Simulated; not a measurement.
# KBr (Fm-3m): V_Br, q = −1, part 2 of 2

How does the lattice of KBr (Fm-3m) respond to V_Br at charge −1, and which states lie at the filling edge? The model is a cell of 54 host atoms with 1 Br taken out.

Plane-wave PAW DFT, PBEsol; relaxation and single points of a defect supercell at fixed charge in a uniform background.

So far: The starting structure; Relaxation, PBEsol.

### 3. Levels and charges at this geometry

Level of this step: plane-wave PAW DFT, PBEsol; single point of a charged defect supercell on the structure relaxed with PBEsol; PAW set soft_1.

The relaxed structure is kept and the sampling changed to a 2×2×2 shifted mesh. This run also reports how far each state near the gap is spread, and the spin density at the nuclei.

The sampling is now a 2×2×2 shifted mesh.

File qm1_M2.point/input.yaml:

```yaml
crystal:
  checkpoint: "../qm1_M2.relax.run"
  host: checkpoint
total_charge: -1
basis:
  ecutwfc: 420
  xc_grid: 2
hamiltonian:
  xc: pbesol
  pseudopotentials: { kind: paw, paw: { folder: soft_1 }, xc_functional: pbe }
kpoints:
  mp_grid: { grid: [2, 2, 2], shift: [0.5, 0.5, 0.5] }
magnetization:
  spin_polarized: true
  initial_magnetization: 2
  spin_locking: { lock_magnetization: hard }
scf:
  occupations: { method: fermi_dirac, width: 0.01 }
  max_iter: 60
output:
  forces: true
  eigenvalues: true
  charged_corrections:
    epsilon: 2.62
    static_epsilon: 5.31
    defect_position: [0.5, 0.5, 0.5]
  eigenstates: { localisation: true }
  populations: true
  efg: {}
checkpoint:
  read: "../qm1_M2.relax.run"
  write: "../qm1_M2.point.run"
  compress: false
  write_wavefunctions: false
  write_every: 100000
```

On the command line:

```console
dft run input.yaml --threads 4 --pin off --max-ram 15073MiB --backend cpu --events-out ev --progress --plain --runs-dir out
```

Numbers of over 12 decimals in the logs are rounded to 6 here.

What it wrote:

```text
[...]
crystal.checkpoint: the structure is that of <dir>, a `relax` run, at its step 3: its result, under pbesol at a charge of -1 e; 53 atoms read, 0 with a starting moment; crystal.structure_sha256 for this input is
[...]
Crystal: 53 atoms, lattice volume = 1896.768 Å³
Basis set: ecut = 420 eV, 37117 PW (Γ), exchange–correlation on 192×192×192 points (8 copies of the dense FFT grid, shifted against one another)
Bands: 267, of which v1, the nominal top of the filled ones, is band 213 counted from 1 (212 counted from 0)
Symmetry: 1 space group operations
[...]
k-points: 4 of 8 (time reversal used)
[...]
Stability of the state it starts from, as read at its close in the collinear treatment: not read negative (Ritz values of 1 − χ₀K, real part plus size of imaginary part, from 1.0 to 1.8, by its mixing steps under no symmetry); [...]
Starting moments: Σ|m| = 2 μB on 53 of 53 sites; this step starts from the density that it was given
[...]
iter 1 solved again at ethr=2.69e-6 eV; its pass at ethr=3.10e-3 eV (dr2=1.15e-2 eV) is discarded
[...]
SCF iter   7: F=-112165.644656 eV  HF=-112165.644656 eV  |F-HF|=4.38e-9  |Δ(HF+E_count)|=   2.21e-7  Δρ=1.76e-7 (↑1.76e-7 ↓1.67e-7)  dr2=4.37e-9  dr2_m=8.40e-11  M=2.000 μB ∫|m|=2.018 μB  ethr=1.91e-11  ⟨swp⟩=4.9  Hψ=5993  notcnv=0
SCF 1 converged in 7 iterations: F = -112165.644656 eV  dr2 = 4.37e-9
[...]
SCF converged after 7 iterations
[...]
Magnetization: 2.0000 μB (214.0000 up, 212.0000 down)
Absolute magnetization: 2.0188 μB (∫|ρ↑−ρ↓|, with the PAW one-centre terms)
[...]
Per-site moments (μB) at R_I (Å): [(0.00697055, 1.353337), (0.00265187, 1.349582), (0.00665171, 1.348485), [... 50 left out ...]
Free energy (F): -112165.644656 eV
[...]
Internal energy: -112165.644656 eV  (E = F + TS)
E sigma→0 (E₀):  -112165.644656 eV
Entropy (-TS):   -0.000000 eV (-0.000 meV/atom)
Fermi energy:    5.597668 (↑ 6.079053, ↓ 3.123145) eV
[...]
--- Forces (eV/Å), atoms counted from 1 ---
  atom   1  K     -0.00079687     0.00138943     0.00307861
  atom   2  Br     0.00010142    -0.00003900     0.00124370
  [... 7 atoms left out ...]
  atom  10  Br    -0.02000891    -0.01476763    -0.01374230
  [... 11 atoms left out ...]
  atom  22  Br    -0.01436165    -0.01511145    -0.01638551
  [... 3 atoms left out ...]
  atom  26  Br    -0.01613531    -0.01472744    -0.01582471
  [... 1 atom left out ...]
  atom  28  K      0.01540896     0.01524033     0.01074815
  [... 2 atoms left out ...]
  atom  31  Br     0.00056000    -0.00677955     0.00322180
  atom  32  K      0.01352271     0.01551782     0.01354274
  [... 1 atom left out ...]
  atom  34  K     -0.01263563    -0.01542404    -0.01744190
  [... 9 atoms left out ...]
  atom  44  K      0.01105542     0.01518277     0.01672161
  [... 1 atom left out ...]
  atom  46  K     -0.01376990    -0.01426872    -0.01428138
  [... 3 atoms left out ...]
  atom  50  K     -0.01588603    -0.01504817    -0.01174033
  [... 3 atoms left out ...]
  max |Σ_I F_I| component: 2.83e-7 eV/Å
--- PAW observables at the nuclei: V_zz in 10²¹ V/m², potentials from the cell's mean, atoms counted from 1 ---
  [... 18 lines on atoms farther from the defect left out ...]
  atom  10  Br V_zz =    +0.319932   η = 0.1975   by run symmetry: allowed
            electrostatic potential = -4904.641245 V   contact ρ = 300926.635863 e/Å³   contact ρ_s (e/Å³): all electrons +1.072386, valence +1.077811
  [... 22 lines on atoms farther from the defect left out ...]
  atom  22  Br V_zz =    +0.325571   η = 0.1722   by run symmetry: allowed
[...]
atom  26  Br V_zz =    +0.315352   η = 0.1513   by run symmetry: allowed
[...]
atom  28  K  V_zz =    +0.532505   η = 0.1039   by run symmetry: allowed
[...]
atom  31  Br V_zz =    -0.277605   η = 0.6570   by run symmetry: allowed
[...]
atom  32  K  V_zz =    +0.529518   η = 0.1109   by run symmetry: allowed
[...]
atom  34  K  V_zz =    +0.530484   η = 0.1111   by run symmetry: allowed
[...]
atom  44  K  V_zz =    +0.535647   η = 0.0959   by run symmetry: allowed
[...]
atom  46  K  V_zz =    +0.530305   η = 0.1060   by run symmetry: allowed
[...]
atom  50  K  V_zz =    +0.525605   η = 0.1083   by run symmetry: allowed
[...]
--- Charged-cell corrections in eV (Makov–Payne, q = -1.000 e, ε = 2.620 of the electrons, 5.310 with the ions) ---
[...]
E_corr1          = +0.641193  (monopole, q²α_M/2εL)
  F Makov-Payne    = n/a  (the rows are of the electrons' constant alone; dft place-levels tells what screens the charge)
[...]
--- Band table (eV; the first three rows and the last of 8) ---
[...]
[... further k-points left out ...]
--- Löwdin populations: 53 sites ---
  site symbol       q [e]    m [muB]
     0      K      8.3210     0.0402
     1     Br      7.6686     0.0072
  [... 7 atoms left out ...]
     9     Br      7.6719     0.0131
  [... 11 atoms left out ...]
    21     Br      7.6719     0.0132
  [... 3 atoms left out ...]
    25     Br      7.6719     0.0131
  [... 1 atom left out ...]
    27      K      8.3811     0.1361
  [... 2 atoms left out ...]
    30     Br      7.6718     0.0139
    31      K      8.3804     0.1352
  [... 1 atom left out ...]
    33      K      8.3807     0.1356
  [... 9 atoms left out ...]
    43      K      8.3809     0.1359
  [... 1 atom left out ...]
    45      K      8.3806     0.1355
  [... 3 atoms left out ...]
    49      K      8.3811     0.1361
  [... 3 atoms left out ...]
  spilling = 0.004012 (of n_electrons = 426.000000)
```

The job ended after 6.2 min (4 threads of Arm Neoverse V1, shared host; peak memory 9.1 GiB; 23 min of CPU time).

Under PBEsol at a 2×2×2 shifted mesh the largest force component on this structure is 0.02 eV/Å.

States next to the filling edge at the first k-point, on the run's own zero (eigenstates.tsv). The participation number counts the atoms that a state is spread over, of 53; bands count from 0.

```
spin  band  energy (eV)  occupation  participation  largest share on  share
down   206        0.787        1.00           19.3              Br24   0.08
down   207        0.810        1.00           26.2               Br2   0.06
down   208        0.811        1.00           25.9               Br2   0.06
down   209        0.877        1.00           28.1               Br2   0.05
down   210        0.960        1.00           27.2               Br2   0.06
down   211        0.960        1.00           27.1               Br2   0.06
down   212        5.279        0.00           28.9               K28   0.07
down   213        6.086        0.00           24.4               K28   0.08
down   214        6.645        0.00           48.6               K28   0.03
down   215        6.911        0.00           32.0               K32   0.07
down   216        6.911        0.00           32.1               K28   0.07
  up   208        0.804        1.00           25.8               Br2   0.06
  up   209        0.869        1.00           28.0               Br2   0.05
  up   210        0.953        1.00           27.2               Br2   0.06
  up   211        0.954        1.00           27.2               Br2   0.06
  up   212        4.750        1.00           11.4               K28   0.12
  up   213        5.731        1.00           46.1               K28   0.04
  up   214        6.495        0.00           42.3               K32   0.04
  up   215        6.676        0.00           19.7               K32   0.10
  up   216        6.677        0.00           19.8               K28   0.11
  up   217        6.870        0.00           45.3               K50   0.04
  up   218        6.934        0.00           51.4               K30   0.03
```

Under PBEsol at the first k-point of a 2×2×2 shifted mesh, the highest filled state is spin up, spread over 46 of 53 atoms, and the lowest empty one, 0.45 eV below it, is spin down, spread over 29 of 53 atoms.

Valence electrons by atom (Löwdin), nearest atoms first, with the excess over far atoms of the same element, which can also hold differences between inequivalent host sites (the log counts sites from 0):

```
atom  distance from the centre (Å)  electrons  excess
 K28                          3.27      8.381   0.067
 K44                          3.28      8.381   0.067
 K50                          3.28      8.381   0.067
 K32                          3.28      8.380   0.066
 K34                          3.28      8.381   0.067
 K46                          3.28      8.381   0.067
Br10                          4.62      7.672   0.003
Br22                          4.62      7.672   0.003
```

The atoms' spheres hold 0.37 of the 2 μB, none over 0.03 μB.

Isotropic hyperfine couplings from the contact spin densities (Fermi contact term with core polarisation, no dipolar part), the largest:

```
atom  isotope  distance from the centre (Å)  contact spin density (e/Å³)  A (MHz)
Br31     79Br                          4.63                         1.48    123.4
Br39     79Br                          4.63                         1.48    123.3
Br24     79Br                          4.63                         1.48    123.3
Br16     79Br                          4.63                         1.48    123.2
Br43     79Br                          4.63                         1.48    122.9
Br12     79Br                          4.63                         1.48    122.8
Br53     79Br                          8.02                         1.40    116.8
 Br2     79Br                          8.02                         1.40    116.7
Br14     79Br                          6.54                         1.33    110.9
Br49     79Br                          6.54                         1.33    110.9
```

From the caveats of place-levels on the PBEsol run of this state at a 2×2×2 shifted mesh, each cut to its opening words:

- charge −1 (2 μB): it parts from the run at its places by a charge that spreads by about 5.5 Å along one vector (2 Å or more is wide), by its potential at epsilon 2.62, taken for [...]
- charge −1 (2 μB): its alignment with the host at atomic sites is doubtful: the cell is too small to show whether the defect's potential has decayed: take a larger one
- charge −1 (2 μB): its moments are held at its close (magnetization.spin_locking), by a field of 0.318 eV a Bohr magneton, and its energy and levels are of the state that this [...]

### 4. Summary of results

```json
{
  "charge": "−1",
  "total moment": "2.00 μB, locked in the input",
  "energy over the lowest state of this charge, uncorrected": "0.48 eV",
  "energy gained in the first finished relaxation of this state as set up": "0.12 eV, from the randomly displaced start",
  "largest displacement from the ideal sites": "0.01 Å",
  "atoms nearest to the centre": "K 3.27, K 3.28, K 3.28, K 3.28, K 3.28, K 3.28 Å",
  "highest filled state at the first k-point": "spin up, spread over 46 of 53 atoms",
  "lowest empty state at the first k-point": "0.45 eV below it, spin down, spread over 29 of 53 atoms"
}
```

In words: At charge −1 the cell relaxes by 0.12 eV from its start (a figure that depends in part on that start) in its first finished relaxation; after the last one (PBEsol) atoms stand up to 0.01 Å from the ideal sites; at the first k-point the highest filled state is spread over 46 of 53 atoms and the lowest empty one lies 0.45 eV below it. place-levels (PBEsol) holds charge −1 at 0 μB (lowest) and 2 μB (0.43 eV over the lowest), and puts (0/−1) at 4.43 eV (with band filling) above the valence top, with a gap of 4.34 eV. Another run of this charge, with another spin or start, lies 0.48 eV lower under PBEsol at a 2×2×2 shifted mesh, so this is not the ground state. The energy fell by 0.118 eV from the randomly displaced start; against the sites as typed, Br49 ends farthest off, by 0.01 Å, once the mean shift is taken out. Under PBEsol the spin or a carrier reads as spread out; as far as it is, those hyperfine couplings shrink as the cell grows and aren't those of a centre alone. What this leaves open: PBEsol makes the gap too small and tends to spread out bound carriers.

[Logs are printed without paths, hosts, clocks, repeated set-up lines and the standing remarks that a program may print on its own settings, such as how far it seeks lower states.]

[Hosts, paths, dates, database ids (printed as entryN), source tags and the programs' standing remarks are cut or masked in the printed files.]

[A defect's name tells the site on which it was built; relaxed atoms can leave that site.]

[For some hosts the program warned that the k-mesh of the response run may be too coarse for force constants and the static dielectric constant; such warnings are not shown here.]
